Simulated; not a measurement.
# Bands by layer and vacuum level of the (001) face of LiPd (slab Li3Pd4), part 2 of 3

Wanted: the bands by layer, the work function or ionisation potential, and valence spectra of the (001) face of LiPd (slab Li3Pd4). Spin–orbit coupling is left out of the bands unless a step names it.

DFT, LDA, plane-wave PAW, default files, scalar-relativistic.

So far, work function, upper face (eV): step 3 (relaxation) 5.80.

### 4. Bands by layer (continued)

A(k,E), total over k along the path and E. Zero: Fermi level.

Ten even steps from '_' (0.0 eV⁻¹) to '@' (13.1 eV⁻¹), each cell a mean:
```
______....____________..::::____..____..____........________
________..____..______________..____..____........__________
________....____..__..______..____..______......____________
__________::______..__......__..________..------..__________
__________..::______..__..__....________==++------..________
____________--::::----******==--::::::++++::____..::..______
::::::::::--==++::--++==**==++==::--++##==----====++++::::::
....::--==--++####==--::..::----**%%##**++++====----**++::..
==****==----::--**##++::::::==##**++----........::----++**==
@@##****++==--::::++##%%%%%%##**++==++::............--++##@@
@@%%####**++++++++++==++++++====++==--::--::::....::--==##@@
==++++++**##%%**==::::........::::--==--::::::::::::..==++==
____::--====----..................::--::--::::::::--++==..__
____________..::::..____________::::::::--------------______
______________....::..______..::..::::::::--------::________
________________......::::::::..::__________________________
__________________..::......::..____________________________
______________________..::::________________________________
____________________________________________________________
____________________________________________________________
____________________________________________________________
____________________________________________________________
```
Columns: k along the path (Å⁻¹) from 0 to 3.58; rows upwards: E (eV) from -7.7 to 1.92.

A(k,E), top over k along the path and E. Zero: Fermi level.

Ten even steps from '_' (0.00 eV⁻¹) to '@' (4.99 eV⁻¹), each cell a mean:
```
________..____________::::::________________......__________
________..________________________________....______________
__________..______________________________..________________
__________..____________....____________..::----::__________
____________::______..........__________==::____::..________
____________::------==######==--------**--________::..______
::::::::::----==..::--......--::..::++++============++--::::
....::====------**--..______..::**++--------::::::--++**::..
==****--..__..----++==::::::==++====--..____________..--**==
@@==::--====--....--++######++==--==--::..____________..--@@
--++++====++======::............::....::--::......::----++--
__....----====::..........................::::--::::..--..__
____________..::..________________..::....________..--..____
________________::..____________--::..::----------::________
__________________::::______..--____________________________
____________________..------::______________________________
____________________________________________________________
____________________________________________________________
____________________________________________________________
____________________________________________________________
____________________________________________________________
____________________________________________________________
```
Columns: k along the path (Å⁻¹) from 0 to 3.58; rows upwards: E (eV) from -7.7 to 1.92.

A(k,E), middle over k along the path and E. Zero: Fermi level.

Values in eV⁻¹, 12 rows by 16 columns, each cell a mean:
```
0.0 0.5 0.7 0.5 0.3 0.3 0.3 0.2 0.4 0.3 0.4 0.2 1.1 1.0 0.1 0.0
0.0 0.1 1.1 0.2 0.6 0.5 0.4 0.5 0.5 0.4 0.1 0.8 1.0 0.1 0.0 0.0
0.0 0.1 0.6 0.8 0.2 0.7 0.5 0.6 0.4 0.1 0.5 2.9 2.2 0.9 0.1 0.0
0.3 0.4 0.5 1.8 2.0 2.4 4.3 3.2 2.1 2.2 3.3 1.2 0.6 1.8 0.6 0.3
1.1 1.4 2.4 2.6 3.4 2.5 1.0 1.8 3.0 3.1 3.3 2.5 2.6 2.8 3.3 1.2
6.1 5.0 3.0 1.8 2.7 4.5 4.7 4.7 4.1 3.5 1.5 1.3 1.1 1.2 2.7 5.9
3.6 4.2 5.0 5.2 3.1 1.7 1.6 1.6 1.9 2.3 2.4 1.7 1.1 1.5 3.0 3.7
0.2 0.3 0.3 1.2 1.0 0.3 0.3 0.3 0.4 1.7 2.2 2.1 1.8 2.6 1.5 0.2
0.1 0.1 0.1 0.1 1.2 1.1 0.2 0.5 1.7 0.6 0.3 0.9 1.6 0.5 0.1 0.1
0.0 0.0 0.0 0.0 0.1 1.0 1.9 1.6 0.3 0.1 0.0 0.1 0.1 0.0 0.0 0.0
0.0 0.0 0.0 0.0 0.0 0.1 0.1 0.1 0.0 0.0 0.0 0.0 0.0 0.0 0.0 0.0
0.0 0.0 0.0 0.0 0.0 0.0 0.0 0.0 0.0 0.0 0.0 0.0 0.0 0.0 0.0 0.0
```
Columns: k along the path (Å⁻¹) from 0 to 3.58; rows upwards: E (eV) from -7.7 to 1.92.

Peaks of A(k,E) at the labelled points: for each region the eleven nearest the zero at most, each over 6 % of that point's highest, and the highest may be left out; weight and spread sum the levels within three half widths or 0.3 eV, so near peaks share levels. Peaks of the spectral function, the first 40 of 70 rows:

```
point  weight on  E (eV)  A (1/eV)  weight near the peak  rms spread of levels (eV)
    K      total   -3.08     6.627                     5                      0.104
    K      total    -2.8     18.34                     8                       0.13
    K      total   -2.34     17.47                     8                      0.171
    K      total   -2.06     17.47                     8                      0.158
    K      total   -1.06     6.947                     2                      0.035
    K        top   -2.86      0.98                 0.291                      0.111
    K        top   -2.78     0.997                  0.25                      0.067
    K        top   -2.36     6.852                 2.926                      0.143
    K        top   -2.06     8.069                 3.072                      0.139
    K        top   -1.08     3.041                 0.884                      0.035
    K     middle   -3.08     5.695                 4.479                      0.105
    K     middle    -2.8     16.09                 7.302                      0.131
    K     middle   -2.28     4.808                 1.124                      0.042
    K     middle   -1.86     3.137                 0.717                      0.035
    Γ      total    -5.6     4.827                     2                      0.088
    Γ      total   -4.96     8.133                     2                          0
    Γ      total   -3.62     4.291                     1                          0
    Γ      total    -3.2     4.511                     1                          0
    Γ      total    -2.5        20                     5                      0.018
    Γ      total   -2.12     17.94                     5                      0.055
    Γ      total   -0.98     16.51                     5                      0.068
    Γ      total   -0.38     16.32                     4                          0
    Γ      total     0.3       4.3                     1                          0
    Γ      total     1.6     4.425                     2                      0.126
    Γ      total    1.86     4.351                     2                      0.126
    Γ        top   -4.96       3.9                 0.975                          0
    Γ        top    -3.2     1.021                 0.235                          0
    Γ        top   -2.46     2.094                 0.406                      0.006
    Γ        top   -2.12     8.424                 2.355                       0.05
    Γ        top    -0.8     1.503                 0.326                      0.051
    Γ        top   -0.38     7.957                 1.998                          0
    Γ        top     0.3     1.153                 0.258                          0
    Γ        top     1.6     1.956                  0.84                      0.126
    Γ        top    1.84     1.715                  0.84                      0.126
    Γ     middle   -5.76     4.099                 1.737                      0.088
    Γ     middle    -5.6     4.062                 1.737                      0.088
    Γ     middle   -3.62      3.45                 0.832                          0
    Γ     middle    -3.2      2.32                 0.494                          0
    Γ     middle    -2.5     16.35                  4.17                       0.01
    Γ     middle   -1.98     1.607                  0.28                      0.007
```

The DOS has structure finer than the step of the table below, so its rows give means over 0.5 eV, whole bins alone (the curve runs from -7.58 to 5.83 eV). Peaks (eV: height): total -3.48: 10.9, -1.18: 16.1; Pd 4d -3.48: 9.86, -1.18: 14.7; Li 2s -4.28: 0.787, -2.98: 0.903, 0.82: 0.712, 1.52: 0.814; Pd 5p* 0.82: 0.545, 2.23: 0.999, 2.73: 1.37, 3.73: 1.31; Li 2p* 0.82: 0.406, 2.23: 0.748, 2.73: 1.03, 3.73: 0.981.

* holds the states left over by the projection beside any projected weight of its own, shared among the starred shells. The DOS by E, zero at the Fermi level; means over each step; values in states/eV/cell:

```
E (eV)   total    Pd 4d   Li 2s   Pd 5p*   Li 2p*    Pd 5s
  -6.5       0        0       0        0        0        0
  -6.0  0.0296  0.00524  0.0193  0.00170  0.00124  0.00214
  -5.5   0.371   0.0824   0.206   0.0360   0.0262   0.0210
  -5.0   0.741    0.214   0.342   0.0898   0.0652   0.0297
  -4.5    2.95     2.03   0.577    0.173    0.125   0.0474
  -4.0    5.65     4.65   0.599    0.205    0.146   0.0464
  -3.5    9.48     8.55   0.649    0.149    0.101   0.0251
  -3.0    10.2     9.16   0.790    0.145   0.0960   0.0154
  -2.5    11.9     10.9   0.607    0.240    0.169   0.0110
  -2.0    11.4     10.4   0.390    0.355    0.258   0.0106
  -1.5    13.0     11.9   0.460    0.369    0.270  0.00798
  -1.0    12.7     11.8   0.363    0.346    0.255  0.00800
  -0.5    5.86     5.15   0.312    0.227    0.167  0.00289
   0.0    2.80     2.05   0.350    0.225    0.167  0.00324
   0.5    1.84    0.803   0.470    0.325    0.242  0.00379
   1.0    1.80    0.509   0.547    0.423    0.315  0.00421
   1.5    2.18    0.393   0.689    0.629    0.470  0.00348
   2.0    2.45    0.312   0.552    0.903    0.676  0.00270
   2.5    2.28    0.180   0.368    0.991    0.743  0.00177
   3.0    2.37    0.162   0.274     1.11    0.828  0.00134
   3.5    1.98   0.0914   0.165    0.987    0.740   8.4e-4
   4.0    2.23   0.0985   0.241     1.08    0.811   5.3e-4
   4.5    2.04   0.0746   0.198     1.01    0.759   3.4e-4
   5.0    1.77   0.0452  0.0899    0.934    0.700   1.9e-4
   5.5    1.20   0.0213  0.0200    0.662    0.496   7.5e-5
```

This run's widths, added to any smearing of the DOS itself: Gaussian 0.1 eV, Lorentzian 0.05 eV plus 0.05 an eV of depth. Intensity against binding energy, zero at the Fermi level; values in % of the maximum within 13 eV:

```
binding energy (eV)  21.2 eV  40.8 eV  1486.7 eV  5414.7 eV
               -1.0    0.818    0.786      0.814      0.816
               -0.5     1.37     1.33       1.36       1.36
                0.0     11.4     10.8       10.8       10.9
                0.5     41.9     44.0       40.8       40.7
                1.0     87.6     91.1       87.2       86.9
                1.5     85.1     80.5       86.1       86.3
                2.0     75.5     69.6       76.7       77.1
                2.5     76.8     71.2       77.2       77.4
                3.0     66.2     60.6       65.7       65.9
                3.5     58.6     49.5       59.5       60.0
                4.0     34.4     30.3       33.7       34.1
                4.5     16.8     12.4       15.9       16.4
                5.0     5.15     3.55       4.16       4.44
                5.5     2.55     1.63       1.94       2.11
                6.0     1.10    0.831      0.960       1.00
                6.5    0.659    0.544      0.620      0.635
                7.0    0.472    0.400      0.453      0.461
                7.5    0.361    0.310      0.349      0.355
```

Maxima picked by a test of local sharpness, so broad peaks and shoulders can be missing; peaks within 0.45 eV of a curve's cut are left out. Valence peaks, by row:

```
photon energy (eV)  binding energy (eV)  height (% of the maximum within 13 eV)  main shell  its share (%)
              21.2                  3.4                                   60.48       Pd 4d          95.85
              21.2                 2.65                                   77.86       Pd 4d           96.5
              21.2                 1.95                                    75.7       Pd 4d          97.65
              21.2                  1.2                                     100       Pd 4d          97.69
              40.8                  3.4                                    50.6       Pd 4d          99.38
              40.8                 2.65                                   73.04       Pd 4d          99.53
              40.8                 1.15                                     100       Pd 4d          99.74
              1487                  3.4                                    61.5       Pd 4d          99.82
              1487                  2.6                                   77.83       Pd 4d          99.84
              1487                 1.95                                   76.95       Pd 4d           99.8
              1487                  1.2                                     100       Pd 4d          99.81
              5415                  3.4                                   62.02       Pd 4d          99.38
              5415                  2.6                                   77.99       Pd 4d          99.48
              5415                 1.95                                    77.3       Pd 4d          99.31
              5415                  1.2                                     100       Pd 4d          99.36
```

The planar mean, electrostatic potential oscillates, so the rows of the table below give means over windows of 1 Å about each position, cut where the curve ends. Its maxima inside the range that stand out by 2 % of the span (Å: eV): 7.8: 1.24, 9.5: 1.23, 11.8: 1.12, 13.5: 1.12, 15.9: 1.23, 17.6: 1.24. Its minima: 6.6: -18.1, 8.6: -4.62, 10.6: -18.2, 12.7: -5.21, 14.8: -18.2, 16.8: -4.62, 18.8: -18.1.

From the Fermi level. The planar mean, electrostatic potential by z; means over each step:

```
z (Å)  planar mean, electrostatic potential (eV)
    0                                       5.74
    1                                       5.74
    2                                       5.74
    3                                       5.73
    4                                       5.69
    5                                       4.87
    6                                      -6.60
    7                                      -11.0
    8                                      -1.03
    9                                      -1.58
   10                                      -6.99
   11                                      -11.7
   12                                     -0.696
   13                                      -2.73
   14                                      -4.73
   15                                      -13.5
   16                                     -0.262
   17                                      -2.88
   18                                      -4.10
   19                                      -13.4
   20                                       2.87
   21                                       5.58
   22                                       5.73
   23                                       5.74
   24                                       5.74
   25                                       5.74
```

Shapes are the site's partial DOS without matrix elements, which overweights lines from ligand s bands. Intensity, Pd L-beta2 against emission energy less the core level's binding energy, zero at the Fermi level; read off at these points:

```
emission energy less the core level's binding energy (eV)  intensity, Pd L-beta2 (% of the unpolarised maximum)
                                                     -7.5                                                  8.59
                                                     -7.0                                                  10.7
                                                     -6.5                                                  13.7
                                                     -6.0                                                  18.0
                                                     -5.5                                                  24.5
                                                     -5.0                                                  33.9
                                                     -4.5                                                  46.5
                                                     -4.0                                                  61.3
                                                     -3.5                                                  76.2
                                                     -3.0                                                  88.6
                                                     -2.5                                                  96.9
                                                     -2.0                                                 100.0
                                                     -1.5                                                  96.8
                                                     -1.0                                                  86.0
                                                     -0.5                                                  69.1
                                                      0.0                                                  50.9
                                                      0.5                                                  35.8
                                                      1.0                                                  25.2
```

Broadened DOS, unweighted empty DOS against E, zero at the Fermi level; read off at these points:

E (eV), broadened DOS, unweighted empty DOS (states/eV/cell) and a bar:
```
    -0.93       0.00 
    -0.72       0.00 
    -0.62       0.01 
    -0.42       0.06 #
    -0.23       0.37 ####
    -0.12       0.68 ########
    -0.03       1.04 ############
     0.07       1.36 ################
     0.28       1.70 ####################
     0.38       1.77 #####################
     0.57       1.96 #######################
     0.68       2.04 ########################
     0.78       2.05 #########################
     0.88       1.97 ########################
     1.07       1.74 #####################
     1.18       1.70 ####################
     1.38       1.92 #######################
     1.57       2.28 ###########################
     1.68       2.41 #############################
     1.88       2.46 #############################
     2.08       2.40 #############################
     2.17       2.35 ############################
     2.38       2.28 ###########################
     2.58       2.37 ############################
     2.67       2.46 #############################
     2.77       2.51 ##############################
     2.88       2.47 ##############################
     3.08       2.21 ##########################
     3.17       2.06 #########################
     3.38       1.94 #######################
     3.58       2.09 #########################
     3.67       2.19 ##########################
     3.88       2.27 ###########################
     3.98       2.23 ###########################
     4.17       2.12 #########################
     4.38       2.06 #########################
     4.47       2.04 ########################
     4.67       1.95 #######################
     4.88       1.83 ######################
     4.97       1.76 #####################
     5.17       1.58 ###################
```

The spectra weight each projected shell by its atomic cross section (Dirac–Hartree–Slater) and angular factor, for linear light with the analyser at 0° from the polarisation. Broadening, on top of any smearing of the DOS itself: a Gaussian of 0.1 eV and a Lorentzian of 0.05 eV plus 0.05 times the binding energy (full widths), Fermi edge at 77 K. Each atom is damped by exp[−depth/(λ cos θ)], θ = 0° from the normal, λ from the universal curve. Curves are cut 10 eV under the photon energy, above any shell that the free atom's threshold puts out of reach, or at the lower edge of the window: 7.6 eV at 21.2 eV, 7.6 eV at 40.8 eV, 7.6 eV at 1486.7 eV and 7.6 eV at 5414.7 eV. A star in tables and legends marks shells that hold the states left over by the projection (4.8 % of the filled ones), a stand-in for orbitals that the files don't project on. Dipole terms alone, which is rough above 3 keV; no background, satellites or final-state effects.

Share of each shell in the spectrum's area (%), by photon energy:

```
shell  21.2 eV  40.8 eV  1486.7 eV  5414.7 eV
Pd 4d     96.1     99.5       99.8       99.1
Li 2s      3.6      0.5        0.1        0.1
```

Measured cost: 34 s on 2 threads of Arm Neoverse V2, shared host (SCF, states at listed k-points, fields at the nuclei and DOS, LDA, Li3Pd4, 7 atoms, k-mesh 18×18×1, cutoff 420 eV).

(Continued in part 3 of 3.)

[Logs are printed without paths, hosts, clocks, repeated set-up lines and the standing remarks that a program may print on its own settings, such as how far it seeks lower states.]

[Hosts, paths, dates, database ids (printed as entryN), source tags and the programs' standing remarks are cut or masked in the printed files.]

[Maps of the electrostatic potential energy from the program leave out the sawtooth potential of an applied field or a dipole correction, so their vacuum need not be flat; work functions include it.]
